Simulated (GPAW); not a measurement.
# Cost against accuracy in the optics of KMgF3, part 2 of 2

Settings are changed, step by step, from a base run on KMgF3.

GPAW 26.7.0; DFT, LDA, plane-wave PAW (GPAW data sets), scalar-relativistic, RPA, optical limit.

So far, electronic dielectric constant ε∞, mean over x, y and z (by symmetry where fewer were run): step 4 (dielectric function, RPA) 2.02.

## Step 8: Local-field cutoff, 15 eV

Local fields come from the short-wavelength part of the response; the cutoff sets how many plane waves describe it.

df.py reads:

```python
from gpaw.response.df import DielectricFunction

df = DielectricFunction('full.gpw', frequencies={'type': 'nonlinear', 'domega0': 0.03, 'omega2': 8},
                        ecut=15,
                        eta=0.1,
                        nbands=43,
                        txt='df.txt')
for direction in ['x']:
    df.get_dielectric_function(xc='RPA', direction=direction, filename=f'df_{direction}.csv')
```

On the command line:

```
OMP_NUM_THREADS=1 python df.py
```

The log of the run:

```text
Using integrator: PointIntegrator
NonLinearFrequencyDescriptor(from 0.000 to 100.485 eV, 541 points)
Nonperiodic BCs:  [False False False]
Using integrator: PointIntegrator
NonLinearFrequencyDescriptor(from 0.000 to 100.485 eV, 541 points)
Nonperiodic BCs:  [False False False]

Calculating chi0 body with:
    Ground state adapter containing:
    Number of spins: 1
    Number of kpoints: 512
    Number of irreducible kpoints: 35
    Number of completely occupied states: 20
    Number of partially occupied states: 20

    Linear response parametrization:
    q_c: [0.0, 0.0, 0.0]
[...]
Calculating chi0 optical extensions with:
    Ground state adapter containing:
    Number of spins: 1
    Number of kpoints: 512
    Number of irreducible kpoints: 35
    Number of completely occupied states: 20
    Number of partially occupied states: 20

    Linear response parametrization:
    Number of frequency points: 541
    Planewave cutoff: 15.0
    Number of bands: 43
    Number of planewaves: 7
    Broadening (eta): 0.1
Integrating chi0 head and wings.

Symmetries of q_c:
    Direct symmetries (Uq -> q): 48
    Indirect symmetries (TUq -> q): 0
In total 48 allowed symmetries.

35 groups of equivalent kpoints. 93.1640625% reduction.

Integral kind: spectral function wings
```

Run time: 8.6 s. Hardware: 1 thread of Arm Neoverse V2, shared host; peak memory 0.24 GiB.

Read-outs, printed or worked out from the files:

| Item | Value |
| --- | --- |
| electronic dielectric constant ε∞, mean over x, y and z (by symmetry where fewer were run) | 2.114 |
| main peak of Im epsilon, first axis | 11.20 eV |

The local-field cutoff is low, so local fields may not be converged.

The Im ε has structure finer than the step of the table below, so its rows give means over 0.5 eV, whole bins alone (the curve runs from 0 to 19.9 eV). Peaks (eV: height): base run 8.77: 0.917, 11.18: 2.49, 14.59: 1.10, 16.03: 1.37, 17.50: 1.52, 18.97: 1.81; local-field cutoff, 15 eV 8.77: 0.913, 11.18: 2.63, 12.75: 1.56, 14.59: 1.47, 15.93: 1.66, 17.39: 1.65, 19.33: 2.57.

The runs together. The Im ε by photon energy; means over each step:

| photon energy (eV) | base run | local-field cutoff, 15 eV |
| --- | --- | --- |
| 0.5 | 5.4e-4 | 5.9e-4 |
| 1.0 | 0.00110 | 0.00119 |
| 1.5 | 0.00168 | 0.00182 |
| 2.0 | 0.00231 | 0.00250 |
| 2.5 | 0.00300 | 0.00324 |
| 3.0 | 0.00379 | 0.00409 |
| 3.5 | 0.00470 | 0.00506 |
| 4.0 | 0.00580 | 0.00623 |
| 4.5 | 0.00718 | 0.00768 |
| 5.0 | 0.00899 | 0.00957 |
| 5.5 | 0.0115 | 0.0122 |
| 6.0 | 0.0154 | 0.0162 |
| 6.5 | 0.0228 | 0.0237 |
| 7.0 | 0.0532 | 0.0540 |
| 7.5 | 0.243 | 0.242 |
| 8.0 | 0.467 | 0.464 |
| 8.5 | 0.589 | 0.588 |
| 9.0 | 0.611 | 0.609 |
| 9.5 | 0.823 | 0.828 |
| 10.0 | 0.999 | 1.02 |
| 10.5 | 1.71 | 1.77 |
| 11.0 | 2.27 | 2.40 |
| 11.5 | 2.14 | 2.25 |
| 12.0 | 1.28 | 1.37 |
| 12.5 | 1.20 | 1.34 |
| 13.0 | 1.28 | 1.46 |
| 13.5 | 0.854 | 0.988 |
| 14.0 | 0.612 | 0.771 |
| 14.5 | 0.945 | 1.27 |
| 15.0 | 0.840 | 1.05 |
| 15.5 | 1.06 | 1.38 |
| 16.0 | 1.27 | 1.52 |
| 16.5 | 0.899 | 1.04 |
| 17.0 | 1.14 | 1.40 |
| 17.5 | 1.41 | 1.51 |
| 18.0 | 1.33 | 1.47 |
| 18.5 | 1.60 | 1.96 |
| 19.0 | 1.76 | 2.43 |
| 19.5 | 1.68 | 2.27 |

ε∞ goes from 2.02 to 2.11 and the main peak stays at 11.2 eV, at about the same cost with the bands' step included (this step alone took 8.6 s, against 10 s).

## Step 9: Bootstrap kernel with scissors of 1 eV

The bootstrap kernel takes its long-range strength from the dielectric function itself, with no typed parameter.

This step: DFT, LDA, plane-wave PAW (GPAW data sets), scalar-relativistic, linear-response TDDFT with the bootstrap kernel, optical limit (GPAW 26.7.0).

df.py reads:

```python
from gpaw.response.df import DielectricFunction

df = DielectricFunction('full.gpw', frequencies={'type': 'nonlinear', 'domega0': 0.03, 'omega2': 8},
                        ecut=50,
                        eta=0.1,
                        nbands=43,
                        eshift=1,
                        txt='df.txt')
for direction in ['x']:
    df.get_dielectric_function(xc='Bootstrap', direction=direction, filename=f'df_{direction}.csv')
```

On the command line:

```
OMP_NUM_THREADS=1 python df.py
```

The log of the run:

```text
Using integrator: PointIntegrator
NonLinearFrequencyDescriptor(from 0.000 to 100.485 eV, 541 points)
Nonperiodic BCs:  [False False False]
Using integrator: PointIntegrator
NonLinearFrequencyDescriptor(from 0.000 to 100.485 eV, 541 points)
Nonperiodic BCs:  [False False False]

Calculating chi0 body with:
    Ground state adapter containing:
    Number of spins: 1
    Number of kpoints: 512
    Number of irreducible kpoints: 35
    Number of completely occupied states: 20
    Number of partially occupied states: 20

    Linear response parametrization:
    q_c: [0.0, 0.0, 0.0]
[...]
Calculating chi0 optical extensions with:
    Ground state adapter containing:
    Number of spins: 1
    Number of kpoints: 512
    Number of irreducible kpoints: 35
    Number of completely occupied states: 20
    Number of partially occupied states: 20

    Linear response parametrization:
    Number of frequency points: 541
    Planewave cutoff: 50.0
    Number of bands: 43
    Number of planewaves: 57
    Broadening (eta): 0.1
Integrating chi0 head and wings.

Symmetries of q_c:
    Direct symmetries (Uq -> q): 48
    Indirect symmetries (TUq -> q): 0
In total 48 allowed symmetries.

35 groups of equivalent kpoints. 93.1640625% reduction.

Integral kind: spectral function wings
```

Run time: 9.1 s. Hardware: 1 thread; peak memory 0.31 GiB.

Numbers from this step:

* electronic dielectric constant ε∞, mean over x, y and z (by symmetry where fewer were run): 2.547
* main peak of Im epsilon, first axis: 11.10 eV

The Im ε has structure finer than the step of the table below, so its rows give means over 1 eV, whole bins alone (the curve runs from 0 to 19.9 eV). Peaks (eV: height): base run 8.8: 0.917, 11.2: 2.49, 14.6: 1.10, 16.0: 1.37, 17.5: 1.52, 19.0: 1.81; bootstrap kernel with scissors of 1 eV 8.8: 3.32, 9.5: 5.06, 10.3: 5.01, 11.1: 6.29, 16.5: 2.01, 17.9: 1.96.

The runs together. The Im ε by photon energy; means over each step:

| photon energy (eV) | base run | bootstrap kernel with scissors of 1 eV |
| --- | --- | --- |
| 1 | 0.00110 | 0.00220 |
| 2 | 0.00232 | 0.00466 |
| 3 | 0.00380 | 0.00770 |
| 4 | 0.00584 | 0.0119 |
| 5 | 0.00907 | 0.0186 |
| 6 | 0.0158 | 0.0311 |
| 7 | 0.0693 | 0.0638 |
| 8 | 0.421 | 0.484 |
| 9 | 0.693 | 2.84 |
| 10 | 1.12 | 3.73 |
| 11 | 2.18 | 4.56 |
| 12 | 1.41 | 2.47 |
| 13 | 1.19 | 1.26 |
| 14 | 0.691 | 1.26 |
| 15 | 0.920 | 1.08 |
| 16 | 1.16 | 1.45 |
| 17 | 1.15 | 1.56 |
| 18 | 1.39 | 1.76 |
| 19 | 1.74 | 1.61 |

ε∞ goes from 2.02 to 2.55 and the main peak goes from 11.2 to 11.1 eV, at about the same cost with the bands' step included (this step alone took 9.1 s, against 10 s). Kernel and scissors change together here, so their effects are mixed.

## Step 10: Runs side by side

Missteps, static runs and runs along another axis are left out of this table.

Times include the step that made the bands; memory is that of the last step alone.

Times are for 1 thread of Arm Neoverse V2, shared host. The runs compared:

| no. | run | electronic dielectric constant ε∞, mean over x, y and z (by symmetry where fewer were run) | time | memory (GiB) |
| --- | --- | --- | --- | --- |
| 1 | dielectric function, RPA | 2.016 | 63 s | 0.31 |
| 2 | fewer bands | 1.693 | 58 s | 0.31 |
| 3 | broadening, 0.3 eV | 2.015 | 62 s | 0.31 |
| 4 | local-field cutoff, 15 eV | 2.114 | 61 s | 0.24 |
| 5 | bootstrap kernel with scissors of 1 eV | 2.547 | 61 s | 0.31 |

## Step 11: Outcome

```
electronic dielectric constant ε∞, mean over x, y and z (by symmetry where fewer were run) (RPA) : 2.02
main peak of Im epsilon, first axis                                                              : 11.2 eV
```

What this shows: ε∞, missteps apart, moves most in “bootstrap kernel with scissors of 1 eV” (+26 %), “fewer bands” (-16 %) and “local-field cutoff, 15 eV” (+5 %). It changes by under 1 % in “broadening, 0.3 eV”. On the mesh the gap is 6.97 eV and the least direct gap 7.29 eV, so on this mesh the band edges lie at different points. Across the runs of step 10 the electronic dielectric constant ε∞, mean over x, y and z (by symmetry where fewer were run) runs from 1.69 (fewer bands) to 2.55 (bootstrap kernel with scissors of 1 eV). In the base spectrum excitons and phonon-assisted transitions are missing; LDA gaps are as a rule too small, which pulls the onset down and ε∞ up. Long-range and bootstrap kernels model the attraction of electron and hole only roughly. The sum runs over mesh points, so small or evenly spaced maxima can still be ripples of the mesh. In this version of GPAW the matrix elements of the optical limit are incomplete, which can lower ε − 1 by up to a tenth where first-row anions or d states rule, and shift it by more in d metals.

[Machine, clock and banner lines and Python warnings are left out of the logs.]

[Logs are printed without paths, hosts, clocks, repeated set-up lines and the standing remarks that a program may print on its own settings, such as how far it seeks lower states.]

[Hosts, paths, dates, database ids (printed as entryN), source tags and the programs' standing remarks are cut or masked in the printed files.]
